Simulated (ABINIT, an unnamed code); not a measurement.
# Cs (Im-3m): electron-phonon coupling, part 5 of 6

Aim: phonons of metallic Cs (Im-3m) and how strongly they couple to the electrons.

ABINIT 10.8.3; DFT PBE, scalar-relativistic, plane waves, PseudoDojo norm-conserving pseudopotentials.

So far, electron-phonon coupling constant: step 10 (coupling on the Fermi surface) 0.148. Also logarithmic mean frequency weighted by the coupling (K): step 10 28.5. The relaxed cell has a = 6.163 Å (conventional setting).

## 11. Electron-phonon sums

The same sum with Gaussians of 0.14 eV shows how far λ hangs on the way of summing.

eph.abi reads:

```
# electron-phonon driver
optdriver 7
eph_task 1
getwfk_filepath "nscfo_WFK"
getddb_filepath "all_DDB"
getdvdb_filepath "all_DVDB"
ddb_ngqpt 4 4 4
eph_intmeth 1
eph_fsmear 0.005
eph_fsewin 0.15
symdynmat 0
dipdip 0
dipquad 0
quadquad 0
ph_ngqpt 12 12 12
ph_nqshift 1
ph_qshift 0.0 0.0 0.0
ph_intmeth 1
ph_smear 3.0 meV
ph_ndivsm 8
ph_nqpath 6
ph_qpath 
    0.0 0.0 0.0
    0.5 -0.5 0.5
    0.0 0.0 0.5
    0.0 0.0 0.0
    0.25 0.25 0.25
    0.5 -0.5 0.5
prtphdos 0

# basis, mesh and filling
ecut 19.0
ngkpt 16 16 16
nshiftk 1
shiftk 0.0 0.0 0.0
istwfk *1
occopt 7
tsmear 0.01
nband 10
nstep 100
diemac 1000000.0
prtebands 0
prtgsr 0

# cell and atoms
acell 3*1.0 Angstrom
rprim 
    -3.081617079 3.081617079 3.081617079
    3.081617079 -3.081617079 3.081617079
    3.081617079 3.081617079 -3.081617079
ntypat 1
znucl 55
natom 1
typat 1
xred 
    0.0 0.0 0.0
pp_dirpath "./pseudo"
pseudos "Cs.upf"
```

Launch:

```
OMP_NUM_THREADS=1 mpirun -n 4 abinit eph.abi > eph.log
```

eph.abo, the main output file:

```text
[banners, grids, parts of the stress and lines that vanish by symmetry left out]
- input  file    -> eph.abi
- output file    -> eph.abo
- root for input  files -> ephi
- root for output files -> epho

 Symmetries : space group Im -3 m (#229); Bravais cI (body-center cubic)
================================================================================
 Values of the parameters that define the memory need of the present run
     intxc =       0    ionmov =       0      iscf =       7    lmnmax =       8
     lnmax =       8     mgfft =      40  mpssoang =       4    mqgrid =    3001
     natom =       1  nloc_mem =       1    nspden =       1   nspinor =       1
    nsppol =       1      nsym =      48    n1xccc =    2501    ntypat =       1
    occopt =       7   xclevel =       2
-    mband =          10        mffmem =           1         mkmem =          37
       mpw =        3168          nfft =       64000          nkpt =         145
================================================================================
================================================================================

--------------------------------------------------------------------------------
------------- Echo of variables that govern the present computation ------------
--------------------------------------------------------------------------------
-
- outvars: echo of selected default values
-   iomode0 =  0 , fftalg0 =312 , wfoptalg0 =  0
-
- outvars: echo of global parameters not present in the input file
-  max_nthreads =    1
-
 -outvars: echo values of preprocessed input variables --------
            acell      1.8897261259E+00  1.8897261259E+00  1.8897261259E+00 Bohr
              amu      1.32905430E+02
        ddb_ngqpt        4    4    4
           dipdip           0
          dipquad           0
             ecut      1.90000000E+01 Hartree
       eph_fsewin      1.50000000E-01 Hartree
       eph_fsmear      5.00000000E-03 Hartree
      eph_intmeth           1
-          fftalg         312
           istwfk        1    0    0    0    0    0    0    0    1    0
                         0    0    0    0    0    0    0    0    0    0
                         0    0    0    0    0    0    0    0    0    0
                         0    0    0    0    0    0    0    0    0    0
                         0    0    0    0    0    0    0    0    0    0
                       outvar_i_n : Printing only first  50 k-points.
              ixc     -101130
              kpt      0.00000000E+00  0.00000000E+00  0.00000000E+00
                       6.25000000E-02  0.00000000E+00  0.00000000E+00
                       1.25000000E-01  0.00000000E+00  0.00000000E+00
                       1.87500000E-01  0.00000000E+00  0.00000000E+00
                       [...]
                       outvar_i_n : Printing only first  50 k-points.
         kptrlatt       16    0    0      0   16    0      0    0   16
          kptrlen      1.61383136E+02
P           mkmem          37
            natom           1
            nband          10
            ngfft          40      40      40
             nkpt         145
            nstep         100
             nsym          48
           ntypat           1
              occ      2.000000  2.000000  2.000000  2.000000  1.000000  0.000000
                       0.000000  0.000000  0.000000  0.000000
                       2.000000  2.000000  2.000000  2.000000  1.000000  0.000000
                       0.000000  0.000000  0.000000  0.000000
                       [...]
                       prtocc : prtvol=0, do not print more k-points.
           occopt           7
        optdriver           7
       ph_intmeth        1
        ph_ndivsm           8
         ph_ngqpt       12   12   12
        ph_nqpath           6
         ph_smear      1.10247967E-04 Hartree
        prtebands           0
           prtgsr           0
         prtphdos           0
         quadquad           0
            rprim     -3.0816170790E+00  3.0816170790E+00  3.0816170790E+00
                       3.0816170790E+00 -3.0816170790E+00  3.0816170790E+00
                       3.0816170790E+00  3.0816170790E+00 -3.0816170790E+00
          spgroup         229
        symdynmat        0
           symrel      1  0  0   0  1  0   0  0  1      -1  0  0   0 -1  0   0  0 -1
                      -1 -1 -1   0  0  1   0  1  0       1  1  1   0  0 -1   0 -1  0
                       0  1  0   1  0  0  -1 -1 -1       0 -1  0  -1  0  0   1  1  1
                       0  0  1  -1 -1 -1   1  0  0       0  0 -1   1  1  1  -1  0  0
                       [...]
            typat      1
              wtk        0.00024    0.00293    0.00293    0.00293    0.00293    0.00293
                         0.00293    0.00293    0.00146    0.00586    0.01172    0.01172
                         0.01172    0.01172    0.01172    0.01172    0.00586    0.01172
                         0.01172    0.01172    0.01172    0.00586    0.00586    0.01172
                       [...]
                       outvars : Printing only first  50 k-points.
            znucl       55.00000

================================================================================

 chkinp: Checking input parameters for consistency.

================================================================================
== DATASET  1 ==================================================================
-   mpi_nproc: 4, omp_nthreads: 1 (-1 if OMP is not activated)

--- !DatasetInfo
iteration_state: {dtset: 1, }
dimensions: {natom: 1, nkpt: 145, mband: 10, nsppol: 1, nspinor: 1, nspden: 1, mpw: 3168, }
cutoff_energies: {ecut:  19.0, pawecutdg:  -1.0, }
electrons: {nelect:   9.00000000E+00, charge:   0.00000000E+00, occopt:   7.00000000E+00, tsmear:   1.00000000E-02, }
meta: {optdriver: 7, eph_task: 1, }
...

 mkfilename: getwfk from: nscfo_WFK

 mkfilename: getddb from: all_DDB

 mkfilename: getdvdb from: all_DVDB

- Reading GS states from WFK file: nscfo_WFK
- Reading DDB from file: all_DDB
- Reading DVDB from file: all_DVDB

  ==== Info on the Cryst% object ====
 Real(R)+Recip(G) space primitive vectors, cartesian coordinates (Bohr,Bohr^-1):
 R(1)= -5.8234123  5.8234123  5.8234123  G(1)=  0.0000000  0.0858603  0.0858603
 R(2)=  5.8234123 -5.8234123  5.8234123  G(2)=  0.0858603  0.0000000  0.0858603
 R(3)=  5.8234123  5.8234123 -5.8234123  G(3)=  0.0858603  0.0858603  0.0000000
 Unit cell volume ucvol=  7.8993728E+02 bohr^3
 Angles (23,13,12)=  1.09471221E+02  1.09471221E+02  1.09471221E+02 degrees
 Time-reversal symmetry is present
 Reduced atomic positions [iatom, xred, symbol]:
    1)    0.0000000  0.0000000  0.0000000  Cs

 DDB file with 8 blocks has been read.
- Cannot find dielectric tensor and Born effective charges in DDB file: all_DDB
 Values initialized with zeros.
- Cannot find quadrupole tensor in DDB file: all_DDB
 Values initialized with zeros.
       Homogeneous q point set in the B.Z.
 Grid q points  :       64
  1)   0.00000000E+00  0.00000000E+00  0.00000000E+00
  2)   2.50000000E-01  0.00000000E+00  0.00000000E+00
  3)   5.00000000E-01  0.00000000E+00  0.00000000E+00
  4)  -2.50000000E-01  0.00000000E+00  0.00000000E+00
  5)   0.00000000E+00  2.50000000E-01  0.00000000E+00
  6)   2.50000000E-01  2.50000000E-01  0.00000000E+00
  7)   5.00000000E-01  2.50000000E-01  0.00000000E+00
  8)  -2.50000000E-01  2.50000000E-01  0.00000000E+00
  9)   0.00000000E+00  5.00000000E-01  0.00000000E+00
 10)   2.50000000E-01  5.00000000E-01  0.00000000E+00
 11)   5.00000000E-01  5.00000000E-01  0.00000000E+00
 12)  -2.50000000E-01  5.00000000E-01  0.00000000E+00
 13)   0.00000000E+00 -2.50000000E-01  0.00000000E+00
 14)   2.50000000E-01 -2.50000000E-01  0.00000000E+00
[...]
58)   2.50000000E-01  5.00000000E-01 -2.50000000E-01
 59)   5.00000000E-01  5.00000000E-01 -2.50000000E-01
 60)  -2.50000000E-01  5.00000000E-01 -2.50000000E-01
 61)   0.00000000E+00 -2.50000000E-01 -2.50000000E-01
 62)   2.50000000E-01 -2.50000000E-01 -2.50000000E-01
 63)   5.00000000E-01 -2.50000000E-01 -2.50000000E-01
 64)  -2.50000000E-01 -2.50000000E-01 -2.50000000E-01

 The interatomic forces have been obtained

--- Pseudopotential description ------------------------------------------------
- pspini: atom type   1  psp file is ./pseudo/Cs.upf

   2.05349721E+02                                ecore*ucvol(ha*bohr**3)
--------------------------------------------------------------------------------

 Linear tetrahedron method.
 Mesh step:  10.0 (meV) with npts: 3143
 From emin: -24.7 to emax:   6.7 (eV)
 Number of k-points in the IBZ: 145
 Fermi level:   1.39510768E+00 (eV)
 Total electron DOS at Fermi level in states/eV:   1.37859828E+00
 Total number of electrons at eF:    9.0

- Writing electron DOS to file: epho_EDOS

 ==== Fermi surface info ====
 FS integration done with gaussian method and broadening:  0.1 (meV)
 Total number of k-points in the full mesh: 4096
 For spin: 1
    Number of BZ k-points close to the Fermi surface: 4096 [100.0 %]
    Maximum number of bands crossing the Fermi level: 6
    min band: 5
    Max band: 10

 q-point =    0.000000E+00    0.000000E+00    0.000000E+00
 Mode number    Frequency (Ha)  Linewidth (Ha)  Lambda(q,n)
    1        0.000000E+00    0.000000E+00    0.000000E+00
    2        0.000000E+00    0.000000E+00    0.000000E+00
    3        0.000000E+00    0.000000E+00    0.000000E+00

 q-point =    2.500000E-01    0.000000E+00    0.000000E+00
 Mode number    Frequency (Ha)  Linewidth (Ha)  Lambda(q,n)
    1        2.433749E-05    2.486219E-08    3.561635E-01
    2        6.979080E-05    4.045648E-08    7.047799E-02
    3        1.097998E-04    1.456600E-07    1.025176E-01

 q-point =    5.000000E-01    0.000000E+00    0.000000E+00
 Mode number    Frequency (Ha)  Linewidth (Ha)  Lambda(q,n)
    1        3.278845E-05    4.608434E-08    3.637250E-01
    2        9.898761E-05    5.763955E-08    4.991380E-02
    3        1.593985E-04    1.337903E-07    4.468049E-02

 q-point =    2.500000E-01    2.500000E-01    0.000000E+00
 Mode number    Frequency (Ha)  Linewidth (Ha)  Lambda(q,n)
    1        6.103097E-05    4.722416E-08    1.075785E-01
    2        1.104552E-04    3.138710E-08    2.182936E-02
    3        1.452901E-04    1.024693E-07    4.118922E-02

 q-point =    2.500000E-01    2.500000E-01    2.500000E-01
 Mode number    Frequency (Ha)  Linewidth (Ha)  Lambda(q,n)
[...]
q-point =   -2.500000E-01    2.500000E-01    2.500000E-01
 Mode number    Frequency (Ha)  Linewidth (Ha)  Lambda(q,n)
[...]
3        1.102866E-04    1.101205E-07    7.682187E-02

 q-point =    5.000000E-01    5.000000E-01    2.500000E-01
 Mode number    Frequency (Ha)  Linewidth (Ha)  Lambda(q,n)
    1        1.030410E-04    2.614131E-08    2.089149E-02
    2        1.258694E-04    2.975133E-08    1.593411E-02
    3        1.532279E-04    7.569100E-08    2.735459E-02

 q-point =    5.000000E-01    5.000000E-01    5.000000E-01
 Mode number    Frequency (Ha)  Linewidth (Ha)  Lambda(q,n)
    1        1.487159E-04    2.272539E-08    8.718835E-03
    2        1.487159E-04    2.272539E-08    8.718835E-03
    3        1.487159E-04    2.272768E-08    8.719714E-03

 lambda=   0.2356

== END DATASET(S) ==============================================================
================================================================================

 -outvars: echo values of variables after computation
            acell      1.8897261259E+00  1.8897261259E+00  1.8897261259E+00 Bohr
           etotal      0.0000000000E+00
            fcart      0.0000000000E+00  0.0000000000E+00  0.0000000000E+00
           strten      0.0000000000E+00  0.0000000000E+00  0.0000000000E+00
================================================================================
```

Hardware: 4 MPI ranks of Arm Neoverse V2, shared host.

Numbers from this step:

```yaml
electron_phonon_coupling_constant: 0.2356
logarithmic_mean_frequency_weighted_by_the_coupling: 17.2 K
```

Couplings of single modes at the solved wavevectors; frequencies and widths converted from Hartree. Mode couplings:

| q (fractions) | mode | frequency (cm⁻¹) | lambda | linewidth (GHz) |
| --- | --- | --- | --- | --- |
| 0.25 0 0 | 1 | 5.3 | 0.3562 | 0.16 |
| 0.25 0 0 | 2 | 15.3 | 0.0705 | 0.27 |
| 0.25 0 0 | 3 | 24.1 | 0.1025 | 0.96 |
| 0.5 0 0 | 1 | 7.2 | 0.3637 | 0.3 |
| 0.5 0 0 | 2 | 21.7 | 0.0499 | 0.38 |
| 0.5 0 0 | 3 | 35 | 0.0447 | 0.88 |
| 0.25 0.25 0 | 1 | 13.4 | 0.1076 | 0.31 |
| 0.25 0.25 0 | 2 | 24.2 | 0.0218 | 0.21 |
| 0.25 0.25 0 | 3 | 31.9 | 0.0412 | 0.67 |
| 0.25 0.25 0.25 | 1 | 26 | 0.0395 | 0.43 |
| 0.25 0.25 0.25 | 2 | 26 | 0.0395 | 0.43 |
| 0.25 0.25 0.25 | 3 | 26 | 0.0395 | 0.43 |
| -0.25 0.25 0.25 | 1 | 22.3 | 0.0326 | 0.26 |
| -0.25 0.25 0.25 | 2 | 22.3 | 0.0326 | 0.26 |
| -0.25 0.25 0.25 | 3 | 24.2 | 0.0768 | 0.72 |
| 0.5 0.5 0.25 | 1 | 22.6 | 0.0209 | 0.17 |
| 0.5 0.5 0.25 | 2 | 27.6 | 0.0159 | 0.2 |
| 0.5 0.5 0.25 | 3 | 33.6 | 0.0274 | 0.5 |
| 0.5 0.5 0.5 | 1 | 32.6 | 0.0087 | 0.15 |
| 0.5 0.5 0.5 | 2 | 32.6 | 0.0087 | 0.15 |
| 0.5 0.5 0.5 | 3 | 32.6 | 0.0087 | 0.15 |

ω_log is not in the output file: it is worked out here from the mode couplings with the weights of the stars. The run also writes an interpolated α²F; it is smeared by 3 meV, which distorts soft spectra, and is not used here.

λ sums to 0.24 on the q mesh, where the acoustic modes at Γ count as zero, against 0.15 by tetrahedra; the strongest single coupling, 0.36, is that of mode 1 at q = (0.5 0 0).

## 12. Coupling on the Fermi surface

The same sum with Gaussians of 0.27 eV shows how far λ hangs on the way of summing.

eph.abi, as its differences from that of step 11:

```diff
@@ -8,3 +8,3 @@
 eph_intmeth 1
-eph_fsmear 0.005
+eph_fsmear 0.01
 eph_fsewin 0.15
```

eph.abo, the main output file:

```text
[banners, grids, parts of the stress and lines that vanish by symmetry left out]
- input  file    -> eph.abi
- output file    -> eph.abo
- root for input  files -> ephi
[...]
Symmetries : space group Im -3 m (#229); Bravais cI (body-center cubic)
[...]
mpw =        3168          nfft =       64000          nkpt =         145
[...]
== DATASET  1 ==================================================================
[...]
cutoff_energies: {ecut:  19.0, pawecutdg:  -1.0, }
[...]
Total number of k-points in the full mesh: 4096
[...]
lambda=   0.1899
[...]
fcart      0.0000000000E+00  0.0000000000E+00  0.0000000000E+00
           strten      0.0000000000E+00  0.0000000000E+00  0.0000000000E+00
================================================================================

[key lines of the parts left out:]
Fermi level:   1.39510768E+00 (eV)
```

This step gave:

```yaml
electron_phonon_coupling_constant: 0.1899
logarithmic_mean_frequency_weighted_by_the_coupling: 18.1 K
```

Couplings of single modes at the solved wavevectors; frequencies and widths converted from Hartree. Mode couplings:

| q (fractions) | mode | frequency (cm⁻¹) | lambda | linewidth (GHz) |
| --- | --- | --- | --- | --- |
| 0.25 0 0 | 1 | 5.3 | 0.2793 | 0.13 |
| 0.25 0 0 | 2 | 15.3 | 0.0473 | 0.18 |
| 0.25 0 0 | 3 | 24.1 | 0.0812 | 0.76 |
| 0.5 0 0 | 1 | 7.2 | 0.2768 | 0.23 |
| 0.5 0 0 | 2 | 21.7 | 0.0323 | 0.25 |
| 0.5 0 0 | 3 | 35 | 0.0432 | 0.85 |
| 0.25 0.25 0 | 1 | 13.4 | 0.075 | 0.22 |
| 0.25 0.25 0 | 2 | 24.2 | 0.0247 | 0.23 |
| 0.25 0.25 0 | 3 | 31.9 | 0.0403 | 0.66 |
| 0.25 0.25 0.25 | 1 | 26 | 0.036 | 0.39 |
| 0.25 0.25 0.25 | 2 | 26 | 0.036 | 0.39 |
| 0.25 0.25 0.25 | 3 | 26 | 0.036 | 0.39 |
| -0.25 0.25 0.25 | 1 | 22.3 | 0.0274 | 0.22 |
| -0.25 0.25 0.25 | 2 | 22.3 | 0.0274 | 0.22 |
| -0.25 0.25 0.25 | 3 | 24.2 | 0.0661 | 0.62 |
| 0.5 0.5 0.25 | 1 | 22.6 | 0.0258 | 0.21 |
| 0.5 0.5 0.25 | 2 | 27.6 | 0.0172 | 0.21 |
| 0.5 0.5 0.25 | 3 | 33.6 | 0.025 | 0.45 |
| 0.5 0.5 0.5 | 1 | 32.6 | 0.0114 | 0.19 |
| 0.5 0.5 0.5 | 2 | 32.6 | 0.0114 | 0.19 |
| 0.5 0.5 0.5 | 3 | 32.6 | 0.0114 | 0.19 |

ω_log is not in the output file: it is worked out here from the mode couplings with the weights of the stars. The run also writes an interpolated α²F; it is smeared by 3 meV, which distorts soft spectra, and is not used here.

λ sums to 0.19 on the q mesh, where the acoustic modes at Γ count as zero, against 0.15 by tetrahedra; the strongest single coupling, 0.28, is that of mode 1 at q = (0.25 0 0).

## 13. The ways of summing compared

On a dense enough mesh, tetrahedra and narrow Gaussians give the same coupling.

λ by way of summing:

| Fermi-surface sums | lambda (q mesh) | ω_log (K) |
| --- | --- | --- |
| tetrahedra | 0.1479 | 28.5 |
| Gaussian 0.005 Ha | 0.2356 | 17.2 |
| Gaussian 0.01 Ha | 0.1899 | 18.1 |

On the q mesh λ spans 0.15 to 0.24, so the value hangs on the way of summing and is not settled.

(Continued in part 6 of 6.)

[Host names and launcher messages were left out of these logs when they were recorded.]

[Logs are printed without paths, hosts, clocks, repeated set-up lines and the standing remarks that a program may print on its own settings, such as how far it seeks lower states.]

[Hosts, paths, dates, database ids (printed as entryN), source tags and the programs' standing remarks are cut or masked in the printed files.]
